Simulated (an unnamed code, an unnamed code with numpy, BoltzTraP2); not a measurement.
## CdS (Hawleyite): hole mobility, acoustic against temperature, fitted and tested on a withheld row

System: CdS (Hawleyite), 1 Cd and 1 S in the cell, space group F-43m. Cell as run: a = 4.125, b = 4.125, c = 4.125 Å, angles 60.0, 60.0, 60.0°, 2 atoms. From the study “What limits the mobility in CdS (Hawleyite)”.

Method: DFT PBEsol, scalar-relativistic, plane waves, PAW (unnamed code). Settings shared by all rows: cutoff 420 eV. The relaxation-time mobilities include in-scattering, computed again from the inputs after a first pass without it. The continuum model cannot tell whether a carrier traps itself on a few atoms, as holes do in many halides and oxides. Two models stand side by side: the polaron model dresses the carrier and counts polar modes alone, while the relaxation-time model keeps the bare mass and adds acoustic and impurity scattering, so their mobilities need not agree. Hellwarth's formula also reads low where kT is well under the phonon energy, by about 3kT/2ħω. These are closed-form models on parabolic, isotropic bands, good for trends.

Models at n = N_ionised = 1e16 cm^-3; no intervalley or optical deformation scattering.

Computed values, one withheld:

```
temperature (K)  hole mobility, acoustic (cm²/Vs)
            100                              1610
            150                               879
            200                               571
            300                               311
            400                               202
            500                               144
            700                                 ?
```

What hole mobility, acoustic should the row at temperature = 700 K hold? Fit a suitable law to the other rows.

**Law.** Phonon-limited mobilities often follow a power of the temperature over a limited range, a straight line of ln μ against ln T. Only rows from 200 K up are used. In symbols, ln μ = c0 + c1 ln T, with hole mobility, acoustic in cm²/Vs.

**Fit.** Least squares on 4 rows: the means are 5.80205 for ln T and 5.59132 for ln μ; the sums about the means are Sxx = 0.469506 and Sxy = -0.70549. So c1 = Sxy/Sxx = -1.5026 and c0 = 5.59132 − c1 × 5.80205 = 14.31.

```
temperature (K)    ln T    ln μ  computed    fit  computed − fit
            200  5.2983  6.3474       571  571.8            -0.8
            300  5.7038  5.7398       311  310.9             0.1
            400  5.9915  5.3083       202  201.8             0.2
            500  6.2146  4.9698       144  144.3            -0.3
```

The exponent is c1 = -1.5, so μ goes as T^-1.5 over this range. This recovers the T^(−3/2) law that the deformation-potential formula has built in.

**Prediction.** At temperature = 700 K, ln T = 6.5511, the fit gives ln μ = 4.4663, so the law predicts 87.0 cm²/Vs. The computed value is 87 cm²/Vs, within one unit of its last digit of the prediction. The row lies beyond the fitted rows, so this is an extrapolation.

Measured cost of this study's runs, whether or not they are used above (PBEsol, CdS, 2 atoms), all on 4 threads of Arm Neoverse V2, shared host:

| program | run | k-mesh | cutoff | dense mesh | runs | wall time |
| --- | --- | --- | --- | --- | --- | --- |
| unnamed code | SCF | 6×6×6 | 420 eV | – | 1 | 0.49 s |
| unnamed code | SCF | 8×8×8 | 420 eV | – | 1 | 0.84 s |
| unnamed code | SCF, dense-mesh levels and bands, from a saved state | 8×8×8 | 420 eV | 20×20×20 | 1 | 5.2 s |
| unnamed code | SCF and states at listed k-points, from a saved state | 8×8×8 | 420 eV | – | 1 | 2.5 s |
| BoltzTraP2 | BoltzTraP2 interpolation and integration | – | – | 20×20×20 | 1 | 4.9 s |
| unnamed code | SCF and states at listed k-points | 6×6×6 | 420 eV | – | 4 | 0.75 to 1.1 s each |
| unnamed code | relaxation of atoms and states at listed k-points | 6×6×6 | 420 eV | – | 2 | 3 to 3.1 s each |
| unnamed code | DFPT phonons | 8×8×8 | 420 eV | – | 1 | 19 s |

[Launcher and loader lines and one remark on files are left out of these logs.]

[Logs are printed without paths, hosts, clocks, repeated set-up lines and the standing remarks that a program may print on its own settings, such as how far it seeks lower states.]

[Hosts, paths, dates, database ids (printed as entryN), source tags and the programs' standing remarks are cut or masked in the printed files.]
